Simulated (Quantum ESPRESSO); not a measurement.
# SnS2 (P6_3mc): phonons by level of theory, part 5 of 5

Aim: how far do the phonons of SnS2 (P6_3mc) hang on the functional and the potentials?

Quantum ESPRESSO 7.5; DFT LDA, scalar-relativistic, plane waves, PseudoDojo norm-conserving pseudopotentials.

So far, highest mode moved by the LO-TO term (cm⁻¹): step 7 (the LO-TO splitting (1 0 0)) 296; step 8 (q direction 0×0×1) 349; step 9 (q direction 1×1×1) 343; step 16 (PBE PseudoDojo norm-conserving, cell volume +21.6 %, q …) 342.

## Step 18: Self-consistent run for the response, PBEsol, PseudoDojo NC

Level of this step: DFT PBEsol, scalar-relativistic, plane waves, PseudoDojo norm-conserving pseudopotentials (Quantum ESPRESSO).

scf.in

```
&control
   calculation = 'scf'
   prefix = 'x'
   outdir = './tmp'
   pseudo_dir = './pseudo'
   tprnfor = .true.
   tstress = .true.
/
&system
   ibrav = 4
   celldm(1) = 6.91216345
   celldm(3) = 3.31144618
   nat = 6
   ntyp = 2
   ecutwfc = 72.0
   occupations = 'fixed'
   nbnd = 28
/
&electrons
   conv_thr = 1.0d-12
   mixing_beta = 0.7
   electron_maxstep = 100
/
ATOMIC_SPECIES
 Sn    118.7100  Sn.upf
 S      32.0600  S.upf
ATOMIC_POSITIONS crystal
 Sn     0.333333333   0.666666667   0.625022143
 Sn     0.666666667   0.333333333   0.125022143
 S      0.666666667   0.333333333   0.746714150
 S      0.333333333   0.666666667   0.246714150
 S      0.000000000   0.000000000   0.003265707
 S      0.000000000   0.000000000   0.503265707
K_POINTS automatic
 6 6 2 0 0 0
```

Launch:

```sh
> OMP_NUM_THREADS=1 mpirun -n 4 pw.x -nk 4 -in scf.in > scf.out
```

The program printed:

```text
[banners, grids, parts of the stress and lines that vanish by symmetry left out]
[banner, memory and clock lines left out]
Program PWSCF v.7.5

[...]
kinetic-energy cutoff     =      72.0000  Ry
     charge density cutoff     =     288.0000  Ry
     scf convergence threshold =      1.0E-12
[...]
Exchange-correlation= PBESOL
                           (   1   4  10   8   0   0   0)
[...]
12 Sym. Ops. (no inversion) found ( 6 have fractional translation)
[...]
number of k points=    14
[...]
End of self-consistent calculation
[...]
highest occupied, lowest unoccupied level (ev):     6.0516    7.3014
!    total energy              =    -402.83660209 Ry
[...]
convergence has been achieved in  15 iterations
[...]
atom    1 type  1   force =     0.00000000   -0.00000000   -0.00000533
     atom    2 type  1   force =    -0.00000000   -0.00000000   -0.00000533
     atom    3 type  2   force =     0.00000000    0.00000000   -0.00000888
     atom    4 type  2   force =     0.00000000    0.00000000   -0.00000888
     atom    5 type  2   force =     0.00000000    0.00000000    0.00001421
     atom    6 type  2   force =     0.00000000    0.00000000    0.00001421
     Total force =     0.000025     Total SCF correction =     0.000002
[...]
total   stress  (Ry/bohr**3)                   (kbar)     P=       -0.08
[...]
XML data file, charge density, pseudopotentials, collected wavefunctions
```

It took 27 s on 4 MPI ranks of Arm Neoverse V2, shared host; 1.8 min of CPU time.

This step gave:

```yaml
pressure: -0.007667 GPa
```

## Step 19: Zone-centre response, PBEsol, PseudoDojo NC

It starts from a fresh copy of the ground state of step 18.

ph.in

```
phonons
&inputph
   prefix = 'x'
   outdir = './tmp'
   fildyn = 'g.dyn'
   tr2_ph = 1.0d-18
   epsil = .true.
/
0.000000000000 0.000000000000 0.000000000000
```

Launch:

```sh
> OMP_NUM_THREADS=1 mpirun -n 4 ph.x -nk 4 -in ph.in > ph.out
```

The program printed:

```text
[banners, grids, parts of the stress and lines that vanish by symmetry left out]
[banner, memory and clock lines left out]
Program PHONON v.7.5

[...]
Exchange-correlation= PBESOL
                           (   1   4  10   8   0   0   0)
[...]
kinetic-energy cut-off    =      72.0000  Ry
     charge density cut-off    =     288.0000  Ry
     convergence threshold     =      1.0E-18
[...]
Exchange-correlation= PBESOL
                           (   1   4  10   8   0   0   0)
[...]
q = (   0.0000000   0.0000000   0.0000000 )
     13 Sym.Ops. (with q -> -q+G )
     G cutoff =  348.5465  (  78189 G-vectors)     FFT grid: ( 40, 40,128)
     number of k points=    14
[...]
Mode symmetry, C_6v (6mm)  point group:
[...]
Dielectric constant
[...]
End of electric fields calculation
          Dielectric constant in cartesian axis
          (       8.992199802      -0.000000000      -0.000000000 )
[...]
freq (   12) =       6.111336 [THz] =     203.852238 [cm-1]
     freq (   13) =       6.232982 [THz] =     207.909908 [cm-1]
     freq (   14) =       6.232982 [THz] =     207.909908 [cm-1]
     freq (   15) =       9.062422 [THz] =     302.289875 [cm-1]
     freq (   16) =       9.074165 [THz] =     302.681570 [cm-1]
     freq (   17) =      10.149640 [THz] =     338.555542 [cm-1]
     freq (   18) =      10.505929 [THz] =     350.440076 [cm-1]
[...]
Mode symmetry, C_6v (6mm)  point group:
     freq (   1-   1) =         -1.1  [cm-1]   --> A_1             I+R
     freq (   2-   3) =         -0.6  [cm-1]   --> E_1             I+R
     freq (   4-   5) =         19.9  [cm-1]   --> E_2             R
     freq (   6-   6) =         27.5  [cm-1]   --> B_1
     freq (   7-   8) =        192.0  [cm-1]   --> E_2             R
     freq (   9-  10) =        196.3  [cm-1]   --> E_1             I+R
     freq (  11-  12) =        203.9  [cm-1]   --> E_1             I+R
     freq (  13-  14) =        207.9  [cm-1]   --> E_2             R
     freq (  15-  15) =        302.3  [cm-1]   --> A_1             I+R
     freq (  16-  16) =        302.7  [cm-1]   --> B_1
     freq (  17-  17) =        338.6  [cm-1]   --> A_1             I+R
     freq (  18-  18) =        350.4  [cm-1]   --> B_1
```

The job ended after 25 min (4 MPI ranks).

Numbers from this step:

* miss of the charge sum rule: 0.4283 e
* largest acoustic frequency at the zone centre before the sum rule: -1.13 cm⁻¹
* highest optical zone-centre mode (no LO-TO term): 350.4 cm⁻¹
* lowest optical zone-centre mode: 19.94 cm⁻¹
* mean high-frequency dielectric constant: 7.901
* largest Born charge in size (third of the trace): 3.809 e

Born charge (rows field, columns displacement), before the sum rule (e), principal values of the symmetric part by kind of site:

```tsv
atom	atoms with these values	low	middle	high	mean
Sn1	2	1.62	4.90	4.90	3.81
S3	2	-2.56	-2.56	-0.81	-1.98
S5	2	-2.56	-2.56	-0.83	-1.98
```

In full for Sn1:

```
4.90 0.00 0.00
0.00 4.90 0.00
0.00 0.00 1.62
```

The acoustic modes at Γ come out as far as 1.1 cm⁻¹ from zero, where they should vanish, a small numerical error; the Born charges miss their sum rule by 0.43 e, too much: mesh or cutoff is short for the field response.

## Step 20: Zone-centre analysis, PBEsol, PseudoDojo NC

dynmat.in

```
&input
   fildyn = 'g.dyn'
   asr = 'crystal'
   fileig = 'dynmat.eig'
   lperm = .true.
/
```

Launch:

```sh
> dynmat.x -in dynmat.in > dynmat.out
```

The program printed:

```text
[banners, grids, parts of the stress and lines that vanish by symmetry left out]
[banner, memory and clock lines left out]
Program DYNMAT v.7.5

     Reading Dynamical Matrix from file g.dyn
     ...Force constants read
     ...epsilon and Z* read
     Acoustic Sum Rule: || Z*(ASR) - Z*(orig)|| =    2.478054E-01
     Acoustic Sum Rule: ||dyn(ASR) - dyn(orig)||=    1.939656E-05
     A direction for q was not specified:TO-LO splitting will be absent

     Polarizability (A^3 units)
     multiply by 0.302992 for Clausius-Mossotti correction
        89.258629   -0.000000    0.000000
        -0.000000   89.258629    0.000000
[...]
IR activities are in (D/A)^2/amu units

# mode   [cm-1]    [THz]      IR
    1     -0.00   -0.0000    0.0000
    2     -0.00   -0.0000    0.0000
[...]
17    338.55   10.1495    2.9340
   18    350.44   10.5059    0.0000

Electronic dielectric permittivity tensor (relative, adimensional)
[...]
... with zone-center polar mode contributions
[...]
0.000000   19.030982   -0.000000
         0.000000   -0.000000    6.108797

  6) =       0.823716 [THz] =      27.476218 [cm-1]
[end of the log left out, with the tail of the file of modes that dynmat.x writes under the same name]
```

It took 0.47 s on 1 thread.

Read from the output:

| Item | Value |
| --- | --- |
| mean static dielectric constant | 14.72 |

Unit eigenvectors of the mass-weighted matrix after the sum rule; no LO-TO term. The modes at Γ (shares of kinetic energy by element, %):

```tsv
mode	frequency (cm⁻¹)	Sn %	S %
1	0.0	65	35
2	0.0	65	35
3	0.0	65	35
4	19.9	67	33
5	19.9	67	33
6	27.5	65	35
7	192.0	1	99
8	192.0	1	99
9	196.3	0	100
10	196.3	0	100
11	203.8	35	65
12	203.8	35	65
13	207.9	33	67
14	207.9	33	67
15	302.3	0	100
16	302.7	0	100
17	338.6	35	65
18	350.4	35	65
```

With PBEsol and PseudoDojo NC the highest optical mode lies at 350 cm⁻¹, +0.2 % from the first level, in a cell 7.5 % larger.

## Step 21: Check by a frozen phonon, PBEsol, PseudoDojo NC

The atoms are moved along one mode, by 0.015 Å at most in any Cartesian component, and the restoring forces give its frequency without the response code: a check of the response kernel of this functional.

frozen.in

```
&control
   calculation = 'scf'
   prefix = 'x'
   outdir = './tmp'
   pseudo_dir = './pseudo'
   tprnfor = .true.
/
&system
   ibrav = 4
   celldm(1) = 6.91216345
   celldm(3) = 3.31144618
   nat = 6
   ntyp = 2
   ecutwfc = 72.0
   occupations = 'fixed'
   nbnd = 28
/
&electrons
   conv_thr = 1.0d-11
   mixing_beta = 0.7
   electron_maxstep = 100
/
ATOMIC_SPECIES
 Sn    118.7100  Sn.upf
 S      32.0600  S.upf
ATOMIC_POSITIONS crystal
 Sn     0.333333333   0.666666667   0.625685572
 Sn     0.666666667   0.333333333   0.124358713
 S      0.666666667   0.333333333   0.745485540
 S      0.333333333   0.666666667   0.247942760
 S      0.000000000   0.000000000   0.004504100
 S      0.000000000   0.000000000   0.502027314
K_POINTS automatic
 6 6 2 0 0 0
```

Launch:

```sh
> OMP_NUM_THREADS=1 mpirun -n 4 pw.x -nk 4 -in frozen.in > frozen.out
```

The program printed:

```text
[banners, grids, parts of the stress and lines that vanish by symmetry left out]
[banner, memory and clock lines left out]
Program PWSCF v.7.5

[...]
kinetic-energy cutoff     =      72.0000  Ry
     charge density cutoff     =     288.0000  Ry
     scf convergence threshold =      1.0E-11
[...]
Exchange-correlation= PBESOL
                           (   1   4  10   8   0   0   0)
[...]
6 Sym. Ops. (no inversion) found
[...]
number of k points=    14
[...]
End of self-consistent calculation
[...]
highest occupied, lowest unoccupied level (ev):     6.0631    7.3011
!    total energy              =    -402.83587267 Ry
[...]
convergence has been achieved in  15 iterations
[...]
atom    1 type  1   force =     0.00000000   -0.00000000   -0.01674552
     atom    2 type  1   force =     0.00000000    0.00000000    0.01674245
     atom    3 type  2   force =     0.00000000    0.00000000    0.00846078
     atom    4 type  2   force =     0.00000000    0.00000000   -0.00829581
     atom    5 type  2   force =     0.00000000    0.00000000   -0.00852622
     atom    6 type  2   force =     0.00000000    0.00000000    0.00836433
     Total force =     0.029048     Total SCF correction =     0.000005

     XML data file, charge density, pseudopotentials, collected wavefunctions
```

Run time: 27 s. Hardware: 4 MPI ranks; 1.8 min of CPU time.

Read from the output:

- gap on the k-mesh: 1.238 eV
- frequency from the forces: 350.4 cm⁻¹
- frequency from linear response: 350.4 cm⁻¹

The forces give 350.4 cm⁻¹ against 350.4 cm⁻¹ from linear response after the sum rule.

## Step 22: A frozen mode, PBEsol, PseudoDojo NC

The atoms are moved along one mode, by 0.015 Å at most in any Cartesian component, and the restoring forces give its frequency without the response code: a check of the response kernel of this functional.

frozen.in

```
&control
   calculation = 'scf'
   prefix = 'x'
   outdir = './tmp'
   pseudo_dir = './pseudo'
   tprnfor = .true.
/
&system
   ibrav = 4
   celldm(1) = 6.91216345
   celldm(3) = 3.31144618
   nat = 6
   ntyp = 2
   ecutwfc = 72.0
   occupations = 'fixed'
   nbnd = 28
/
&electrons
   conv_thr = 1.0d-11
   mixing_beta = 0.7
   electron_maxstep = 100
/
ATOMIC_SPECIES
 Sn    118.7100  Sn.upf
 S      32.0600  S.upf
ATOMIC_POSITIONS crystal
 Sn     0.335045552   0.671401945   0.625022143
 Sn     0.664954448   0.328598055   0.125022143
 S      0.668285255   0.337810937   0.746714150
 S      0.331714745   0.662189063   0.246714150
 S     -0.001676367  -0.004637461   0.003265707
 S      0.001676367   0.004637461   0.503265707
K_POINTS automatic
 6 6 2 0 0 0
```

The program printed:

```text
[banners, grids, parts of the stress and lines that vanish by symmetry left out]
[banner, memory and clock lines left out]
Program PWSCF v.7.5

[...]
kinetic-energy cutoff     =      72.0000  Ry
     charge density cutoff     =     288.0000  Ry
     scf convergence threshold =      1.0E-11
[...]
Exchange-correlation= PBESOL
                           (   1   4  10   8   0   0   0)
[...]
2 Sym. Ops. (no inversion) found ( 1 have fractional translation)
[...]
number of k points=    40
[...]
End of self-consistent calculation
[...]
highest occupied, lowest unoccupied level (ev):     6.0526    7.2962
!    total energy              =    -402.83659761 Ry
[...]
convergence has been achieved in  13 iterations
[...]
atom    1 type  1   force =     0.00001628   -0.00010069   -0.00000605
     atom    2 type  1   force =    -0.00001628    0.00010069   -0.00000605
     atom    3 type  2   force =     0.00000353   -0.00002766   -0.00001064
     atom    4 type  2   force =    -0.00000353    0.00002766   -0.00001064
     atom    5 type  2   force =    -0.00000358    0.00002962    0.00001669
     atom    6 type  2   force =     0.00000358   -0.00002962    0.00001669
     Total force =     0.000158     Total SCF correction =     0.000007

     XML data file, charge density, pseudopotentials, collected wavefunctions
```

Elapsed: 58 s, on 4 MPI ranks; 3.8 min of CPU time.

This step gave:

| Item | Value |
| --- | --- |
| gap on the k-mesh | 1.244 eV |
| frequency from the forces | 20.2 cm⁻¹ |
| frequency from linear response | 19.9 cm⁻¹ |

The forces give 20.2 cm⁻¹ against 19.9 cm⁻¹ from linear response after the sum rule.

## Step 23: The LO-TO splitting (0 0 1)

dynmat.in

```
&input
   fildyn = 'g.dyn'
   asr = 'crystal'
   fileig = 'dynmat.eig'
   q(1) = 0.0
   q(2) = 0.0
   q(3) = 1.0
/
```

Launch:

```sh
> dynmat.x -in dynmat.in > dynmat.out
```

The program printed:

```text
[banners, grids, parts of the stress and lines that vanish by symmetry left out]
[banner, memory and clock lines left out]
Program DYNMAT v.7.5

     Reading Dynamical Matrix from file g.dyn
     ...Force constants read
     ...epsilon and Z* read
     Acoustic Sum Rule: || Z*(ASR) - Z*(orig)|| =    2.478054E-01
     Acoustic Sum Rule: ||dyn(ASR) - dyn(orig)||=    1.939656E-05

     Polarizability (A^3 units)
     multiply by 0.302992 for Clausius-Mossotti correction
        89.258629   -0.000000    0.000000
        -0.000000   89.258629    0.000000
        -0.000000   -0.000000   52.707299

     IR activities are in (D/A)^2/amu units

# mode   [cm-1]    [THz]      IR
    1     -0.00   -0.0000    0.0000
    2     -0.00   -0.0000    0.0000
[...]
17    349.88   10.4891    2.9350
   18    350.44   10.5059    0.0000

[end of the log left out, with the tail of the file of modes that dynmat.x writes under the same name]
```

Run time: 0.47 s. Hardware: 1 thread.

Read from the output:

| Quantity | Value |
| --- | --- |
| highest mode moved by the LO-TO term | 349.9 cm⁻¹ |

Zone-centre frequencies as printed; negative means imaginary. Modes:

```tsv
mode	frequency (cm⁻¹)
1	0
2	0
3	0
4	19.94
5	19.94
6	27.48
7	192
8	192
9	196.3
10	196.3
11	203.8
12	203.8
13	207.9
14	207.9
15	302.3
16	302.7
17	349.9
18	350.4
```

The field moves one mode, from 339 to 350 cm⁻¹; the others stay.

## Step 24: The ladder

Crystal sum rule. Levels:

```tsv
functional	potentials	ecutwfc (Ry)	k mesh	volume (Å³/atom)	pressure (GPa)	gap (eV)	optical mode 1 (cm⁻¹)	optical mode 2 (cm⁻¹)	optical mode 3 (cm⁻¹)	optical mode 4 (cm⁻¹)	optical mode 5 (cm⁻¹)	optical mode 6 (cm⁻¹)	optical mode 7 (cm⁻¹)	optical mode 8 (cm⁻¹)	optical mode 9 (cm⁻¹)	optical mode 10 (cm⁻¹)	optical mode 11 (cm⁻¹)	optical mode 12 (cm⁻¹)	mean ε∞	CPU time (s)
LDA	PseudoDojo norm-conserving	72	6x6x2	21.76	-0.01	0.809	30.8	30.8	46.91	193.1	193.1	202.4	202.4	207.2	207.2	216.5	216.5	304.5	9.495	5811
PBE	PseudoDojo norm-conserving	72	6x6x2	26.44	0.05	1.452	8.98	8.98	17.49	186.7	186.7	187.7	187.7	193.6	193.6	194.5	194.5	293.9	6.544	6884
PBEsol	PseudoDojo norm-conserving	72	6x6x2	23.39	-0.01	1.25	19.94	19.94	27.48	192	192	196.3	196.3	203.8	203.8	207.9	207.9	302.3	7.901	6001
```

## Step 25: What came out

| Property | Result |
| --- | --- |
| space group after relaxation | P6_3mc |
| volume per atom | 21.8 Å³ |
| gap on the k-mesh | 0.809 eV |
| highest optical zone-centre mode (no LO-TO term) | 349.8 cm⁻¹ |
| lowest optical zone-centre mode | 30.8 cm⁻¹ |
| highest mode moved by the LO-TO term (probably not converged in the k mesh) | 349.2 cm⁻¹ |
| mean high-frequency dielectric constant (probably not converged in the k mesh) | 9.49 |
| largest Born charge in size (third of the trace) (probably not converged in the k mesh) | 3.94 e |
| mean static dielectric constant (probably not converged in the k mesh) | 16.8 |
| imaginary optical modes at the zone centre, first level (no q mesh in this session) | none |
| highest listed optical mode, LDA with PseudoDojo NC | 304.5 cm⁻¹ |
| highest listed optical mode, PBE with PseudoDojo NC | 293.9 cm⁻¹ |
| highest listed optical mode, PBEsol with PseudoDojo NC | 302.3 cm⁻¹ |

What this shows: Counted from their means, the levels span 19.6 % in volume and 3.5 % in the highest listed mode. Levels with a larger cell give a softer mode. ε∞ runs from 6.544 to 9.495 over the levels. At the LDA level the optical modes of SnS2 (P6_3mc) at the zone centre (no LO-TO term) run from 31 to 350 cm⁻¹. Along the directions run, the highest mode that the macroscopic field moves lies at 349 cm⁻¹. Lattice motion raises the mean dielectric constant from 9.495 to 16.81. The Born charges miss their sum rule by 0.46 e, a sign that the k mesh or the cutoff is short for the field response. ε∞, the Born charges and what follows from them are probably not converged in the k mesh. Of the 15 optical modes, 6 are Raman active alone, 3 are silent and 6 are both infrared and Raman active. These are harmonic frequencies at zero temperature: anharmonic shifts and linewidths and thermal expansion are left out. The structure comes from a database and need not be the phase that is stable at ambient conditions.

[Host names and launcher messages were left out of these logs when they were recorded.]

[Logs are printed without paths, hosts, clocks, repeated set-up lines and the standing remarks that a program may print on its own settings, such as how far it seeks lower states.]

[Hosts, paths, dates, database ids (printed as entryN), source tags and the programs' standing remarks are cut or masked in the printed files.]
